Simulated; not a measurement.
# V_O in SrO (Fm-3m), charge −1, part 2 of 2

Aim: the structure, spin and electronic states of V_O in SrO (Fm-3m) with charge −1. The model is a cell of 64 host atoms with 1 O taken out.

Plane-wave PAW DFT, r2SCAN; relaxation and single points of a defect supercell at fixed charge in a uniform background.

So far: The starting structure; Geometry, r2SCAN.

### Step 3. Levels and charges at this geometry

Level of this step: plane-wave PAW DFT, r2SCAN; single point of a charged defect supercell on the structure relaxed with r2SCAN; PAW set soft_1.

The relaxed structure is kept and the sampling changed to a 2×2×2 shifted mesh. This run also reports how far each state near the gap is spread, and the spin density at the nuclei.

The sampling is now a 2×2×2 shifted mesh.

Contents of qm1_M1.point/input.yaml:

```yaml
crystal:
  checkpoint: "../qm1_M1.relax.run"
  host: checkpoint
total_charge: -1
basis:
  ecutwfc: 500
  xc_grid: 2
hamiltonian:
  xc: r2scan
  pseudopotentials: { kind: paw, paw: { folder: soft_1 } }
kpoints:
  mp_grid: { grid: [2, 2, 2], shift: [0.5, 0.5, 0.5] }
magnetization:
  spin_polarized: true
  initial_magnetization: 1
  spin_locking: { lock_magnetization: hard }
scf:
  occupations: { method: fermi_dirac, width: 0.01 }
  max_iter: 60
output:
  forces: true
  eigenvalues: true
  charged_corrections:
    epsilon: 3.86
    static_epsilon: 21.43
    defect_position: [0.5, 0.5, 0.5]
  eigenstates: { localisation: true }
  populations: true
  efg: {}
checkpoint:
  read: "../qm1_M1.relax.run"
  write: "../qm1_M1.point.run"
  compress: false
  write_wavefunctions: false
  write_every: 100000
```

The run is started by

```console
$ dft run input.yaml --threads 4 --pin off --max-ram 15073MiB --backend cpu --events-out ev --progress --plain --runs-dir out
```

Numbers of over 12 decimals in the logs are rounded to 6 here.

The program printed:

```text
[...]
crystal.checkpoint: the structure is that of <dir>, a `relax` run, at its step 5: its result, under r2scan at a charge of -1 e; 63 atoms read, 0 with a starting moment; crystal.structure_sha256 for this input is
Sr: output.efg is read without spin–orbit coupling, which moves field gradients at and beside such atoms by some per cent and up to a factor of two; PAW files take it under magnetization.noncollinear and magnetization.spin_orbit
[...]
Crystal: 63 atoms, lattice volume = 1099.279 Å³
Basis set: ecut = 500 eV, 28017 PW (Γ), exchange–correlation on 160×160×160 points (8 copies of the dense FFT grid, shifted against one another)
Bands: 317, of which v1, the nominal top of the filled ones, is band 254 counted from 1 (253 counted from 0)
Symmetry: 1 space group operations
[...]
k-points: 4 of 8 (time reversal used)
[...]
Stability of the state it starts from, as read at its close in the collinear treatment: not read, because the mixer in use, unlike msr1, does not test its closes by its own steps (another_mixer); its run was given moments
Starting moments: Σ|m| = 1 μB on 63 of 63 sites; this step starts from the density that it was given
[...]
SCF iter   1: F=—  HF=-131481.752975 eV  |F-HF|=—  |Δ(HF+E_count)|=         —  Δρ=5.39e-4 (↑5.39e-4 ↓4.11e-5)  dr2=7.51e-3  dr2_τ=2.29e-5  dr2_m=7.53e-4  M=1.000 μB ∫|m|=1.132 μB  β_m=1.20  ethr=1.72e-6  ⟨swp⟩=9.2  Hψ=24289  notcnv=0  defer=67
[...]
spin=Collinear: Kerker preconditioning applied to the charge; magnetization (m = ρ↑ − ρ↓) channel mixes plain (no charge-response kernel on spin).
SCF iter   2: F=—  HF=-131481.760516 eV  |F-HF|=—  |Δ(HF+E_count)|=   7.54e-3  Δρ=5.68e-4 (↑5.68e-4 ↓2.34e-4)  dr2=1.59e-2  dr2_τ=1.89e-5  dr2_m=3.10e-4  M=1.000 μB ∫|m|=1.120 μB  β_m=1.20  ethr=1.48e-6  ⟨swp⟩=2.5  Hψ=4764  notcnv=0  defer=452
[...]
SCF iter  15: F=-131481.756896 eV  HF=-131481.756896 eV  |F-HF|=9.02e-10  |Δ(HF+E_count)|=   7.22e-9  Δρ=2.76e-7 (↑2.76e-7 ↓1.84e-7)  dr2=1.86e-9  dr2_τ=1.91e-11  dr2_m=2.22e-10  M=1.000 μB ∫|m|=1.111 μB  ethr=1.02e-12  ⟨swp⟩=4.0  Hψ=4810  notcnv=0
SCF 1 converged in 15 iterations: F = -131481.756896 eV  dr2 = 1.86e-9
[...]
at 2 of the mixer's solves, the last at iteration 3, it left a direction of its history that read negative out of its fit and stepped the other way along it
this state was not tested for a lower state beside it, because the mixer in use, unlike msr1, does not test its closes by its own steps (another_mixer; see scf.mixing.algorithm and scf.lower_state_search)
SCF converged after 15 iterations
Magnetization: 1.0000 μB (254.0000 up, 253.0000 down)
Absolute magnetization: 1.1055 μB (∫|ρ↑−ρ↓|, with the PAW one-centre terms)
[...]
Per-site moments (μB) at R_I (Å): [(0.00769777, 1.063116), (0.00770016, 1.063069), (0.00769409, 1.062490), [... 60 left out ...]
Free energy (F): -131481.756896 eV
[...]
Internal energy: -131481.742941 eV  (E = F + TS)
E sigma→0 (E₀):  -131481.749919 eV
Entropy (-TS):   -0.013955 eV (-0.222 meV/atom)
Fermi energy:    11.666260 (↑ 11.667548, ↓ 11.170201) eV
[...]
--- Forces (eV/Å), atoms counted from 1 ---
  atom   1  Sr     0.00010213     0.00148704    -0.00769551
  atom   2  Sr     0.00033741    -0.00503353     0.00083541
  [... 24 atoms left out ...]
  atom  27  Sr    -0.00559379     0.01397693     0.01228699
  [... 3 atoms left out ...]
  atom  31  O     -0.00940672     0.00029039     0.00591262
  [... 10 atoms left out ...]
  atom  42  Sr     0.01221429    -0.00814094     0.01150134
  [... 3 atoms left out ...]
  atom  46  O      0.00183138    -0.00374760     0.00480047
  [... 1 atom left out ...]
  atom  48  O      0.00288907    -0.00703086    -0.00305414
  atom  49  Sr     0.01399729     0.01472152    -0.00693039
  [... 5 atoms left out ...]
  atom  55  O      0.00689002     0.00069432    -0.01060784
  [... 1 atom left out ...]
  atom  57  Sr    -0.01537722    -0.00808285     0.00672967
  atom  58  Sr    -0.01476210     0.00378165    -0.01257865
  atom  59  Sr     0.00819200    -0.01277725    -0.01635511
  [... 4 atoms left out ...]
  max |Σ_I F_I| component: 6.58e-2 eV/Å
--- PAW observables at the nuclei: V_zz in 10²¹ V/m², potentials from the cell's mean, atoms counted from 1 ---
  [... 52 lines on atoms farther from the defect left out ...]
  atom  27  Sr V_zz =    +0.556758   η = 0.2079   by run symmetry: allowed
            electrostatic potential = -5511.179348 V   contact ρ = 414139.675347 e/Å³   contact ρ_s (e/Å³): all electrons -0.022181, valence -0.030565
  [... 6 lines on atoms farther from the defect left out ...]
  atom  31  O  V_zz =    +0.104796   η = 0.0327   by run symmetry: allowed
[...]
atom  42  Sr V_zz =    +0.545943   η = 0.2284   by run symmetry: allowed
[...]
atom  46  O  V_zz =    +0.102236   η = 0.0622   by run symmetry: allowed
[...]
atom  48  O  V_zz =    +0.100863   η = 0.0672   by run symmetry: allowed
[...]
atom  49  Sr V_zz =    +0.581158   η = 0.2111   by run symmetry: allowed
[...]
atom  55  O  V_zz =    +0.102739   η = 0.0233   by run symmetry: allowed
[...]
atom  57  Sr V_zz =    +0.549078   η = 0.1887   by run symmetry: allowed
[...]
atom  58  Sr V_zz =    +0.578369   η = 0.2080   by run symmetry: allowed
[...]
atom  59  Sr V_zz =    +0.568898   η = 0.2091   by run symmetry: allowed
[...]
--- Charged-cell corrections in eV (Makov–Payne, q = -1.000 e, ε = 3.860 of the electrons, 21.430 with the ions) ---
[...]
E_corr1          = +0.512787  (monopole, q²α_M/2εL)
  F Makov-Payne    = n/a  (the rows are of the electrons' constant alone; dft place-levels tells what screens the charge)
[...]
--- Band table (eV; the first three rows and the last of 8) ---
[...]
[... further k-points left out ...]
--- Löwdin populations: 63 sites ---
  site symbol       q [e]    m [muB]
     0     Sr      8.3352     0.0007
     1     Sr      8.3352     0.0007
  [... 24 atoms left out ...]
    26     Sr      8.4881     0.0020
  [... 3 atoms left out ...]
    30      O      7.3841    -0.0016
  [... 10 atoms left out ...]
    41     Sr      8.4882     0.0020
  [... 3 atoms left out ...]
    45      O      7.3841    -0.0016
  [... 1 atom left out ...]
    47      O      7.3841    -0.0016
    48     Sr      8.4881     0.0019
  [... 5 atoms left out ...]
    54      O      7.3841    -0.0016
  [... 1 atom left out ...]
    56     Sr      8.4882     0.0021
    57     Sr      8.4881     0.0020
    58     Sr      8.4882     0.0019
  [... 4 atoms left out ...]
  spilling = 0.020851 (of n_electrons = 507.000000)
```

Wall time 7.9 min (4 threads of Arm Neoverse V2, shared host); peak memory 8.4 GiB.

Under r2SCAN at a 2×2×2 shifted mesh the largest force component on this structure is 0.03 eV/Å.

From eigenstates.tsv, first k-point; energies on the run's zero. The participation number counts the atoms that a state is spread over, of 63; bands count from 0.

```csv
spin,band,energy (eV),occupation,participation,largest share on,share
down,247,7.166,1.00,29.1,O5,0.06
down,248,7.167,1.00,29.1,O5,0.06
down,249,7.202,1.00,28.0,O22,0.04
down,250,7.236,1.00,27.3,O14,0.05
down,251,7.236,1.00,27.4,O15,0.05
down,252,10.646,1.00,8.4,Sr42,0.14
down,253,11.695,0.00,57.1,Sr27,0.03
down,254,11.722,0.00,58.3,Sr42,0.02
down,255,11.723,0.00,58.3,Sr59,0.02
down,256,12.241,0.00,55.7,Sr57,0.03
down,257,12.252,0.00,56.6,Sr19,0.02
up,248,7.166,1.00,29.1,O5,0.06
up,249,7.202,1.00,28.1,O22,0.04
up,250,7.235,1.00,27.4,O14,0.05
up,251,7.236,1.00,27.4,O15,0.05
up,252,10.623,1.00,8.5,Sr27,0.14
up,253,11.656,0.75,56.9,Sr27,0.03
up,254,11.686,0.14,58.3,Sr42,0.02
up,255,11.686,0.14,58.3,Sr59,0.02
up,256,12.202,0.00,55.7,Sr57,0.03
up,257,12.216,0.00,56.7,Sr19,0.02
up,258,12.216,0.00,56.7,Sr34,0.02
```

Löwdin populations of the atoms near the centre, and their excess over far atoms of the same element, which can also hold differences between inequivalent host sites (the log counts sites from 0):

```
atom  distance from the centre (Å)  electrons  excess
Sr57                          2.65      8.488   0.154
Sr59                          2.65      8.488   0.154
Sr42                          2.65      8.488   0.154
Sr58                          2.65      8.488   0.154
Sr27                          2.65      8.488   0.154
Sr49                          2.65      8.488   0.154
 O46                          3.66      7.384   0.007
 O48                          3.66      7.384   0.007
```

The atoms' spheres hold 0.25 of the 1 μB, none over 0.01 μB.

Contact couplings A = (2/3) μ0 ge μB gN μN ρs / (2S h), for each element's most abundant magnetic isotope:

```
atom  isotope  distance from the centre (Å)  contact spin density (e/Å³)  A (MHz)
Sr34     87Sr                          5.77                      -0.0627      1.8
Sr41     87Sr                          5.77                      -0.0627      1.8
Sr33     87Sr                          5.78                      -0.0626      1.8
Sr11     87Sr                          5.78                      -0.0626      1.8
Sr19     87Sr                          5.77                      -0.0626      1.8
Sr50     87Sr                          5.77                      -0.0626      1.8
Sr10     87Sr                          5.77                      -0.0626      1.8
Sr43     87Sr                          5.77                      -0.0626      1.8
Sr51     87Sr                          5.77                      -0.0625      1.8
Sr17     87Sr                          5.77                      -0.0625      1.8
```

From the caveats of place-levels on the r2SCAN run of this state at a 2×2×2 shifted mesh, each cut to its opening words:

- charge −1 (1 μB): it parts from the run at its places by a charge that spreads by about 4.5 Å along one vector (1.8 Å or more is wide), by its potential at epsilon 3.86, taken [...]
- charge −1 (1 μB): a band-filling correction moves a carrier to the host's band edge, which changes its energy by -0.491 eV
- charge −1 (1 μB): flagged: stability check not made

### Step 4. What came out

```yaml
charge: −1
total_moment: 1.00 μB, locked in the input
energy_gained_in_the_first_finished_relaxation_of_this_state_as_set_up: 0.62 eV, from the randomly displaced start
largest_displacement_from_the_ideal_sites: 0.07 Å
atoms_nearest_to_the_centre: Sr 2.65, Sr 2.65, Sr 2.65, Sr 2.65, Sr 2.65, Sr 2.65 Å
states_at_the_filling_edge: filled in part
```

**Reading.** At charge −1 the cell relaxes by 0.62 eV from its start (a figure that depends in part on that start) in its first finished relaxation; after the last one (r2SCAN) atoms stand up to 0.07 Å from the ideal sites. place-levels (r2SCAN) holds charge −1 at 1 μB, and puts (0/−1) at 3.82 eV (with band filling) above the valence top, with a gap of 3.80 eV. The energy fell by 0.625 eV from the randomly displaced start; against the sites as typed, Sr58 ends farthest off, by 0.07 Å, once the mean shift is taken out. Against a neutral run at the same places, place-levels reads the difference in charge as wide (4.49 Å where it is widest against the cell, wide from 1.79 Å); the carrier so read can be that of either run. Under r2SCAN at a 2×2×2 shifted mesh, some levels at the filling edge are filled in part, under a smearing of 0.01 eV. Under r2SCAN at a 2×2×2 shifted mesh, the place-levels run that reads this state adds a band-filling term of -0.49 eV, which it does where it finds carriers beyond a band edge of the host. Under r2SCAN the spin or a carrier reads as spread out; as far as it is, those hyperfine couplings shrink as the cell grows and aren't those of a centre alone. Limits: r2SCAN makes the gap too small and tends to spread out bound carriers.

[Logs are printed without paths, hosts, clocks, repeated set-up lines and the standing remarks that a program may print on its own settings, such as how far it seeks lower states.]

[Hosts, paths, dates, database ids (printed as entryN), source tags and the programs' standing remarks are cut or masked in the printed files.]

[A defect's name tells the site on which it was built; relaxed atoms can leave that site.]

[For some hosts the program warned that the k-mesh of the response run may be too coarse for force constants and the static dielectric constant; such warnings are not shown here.]
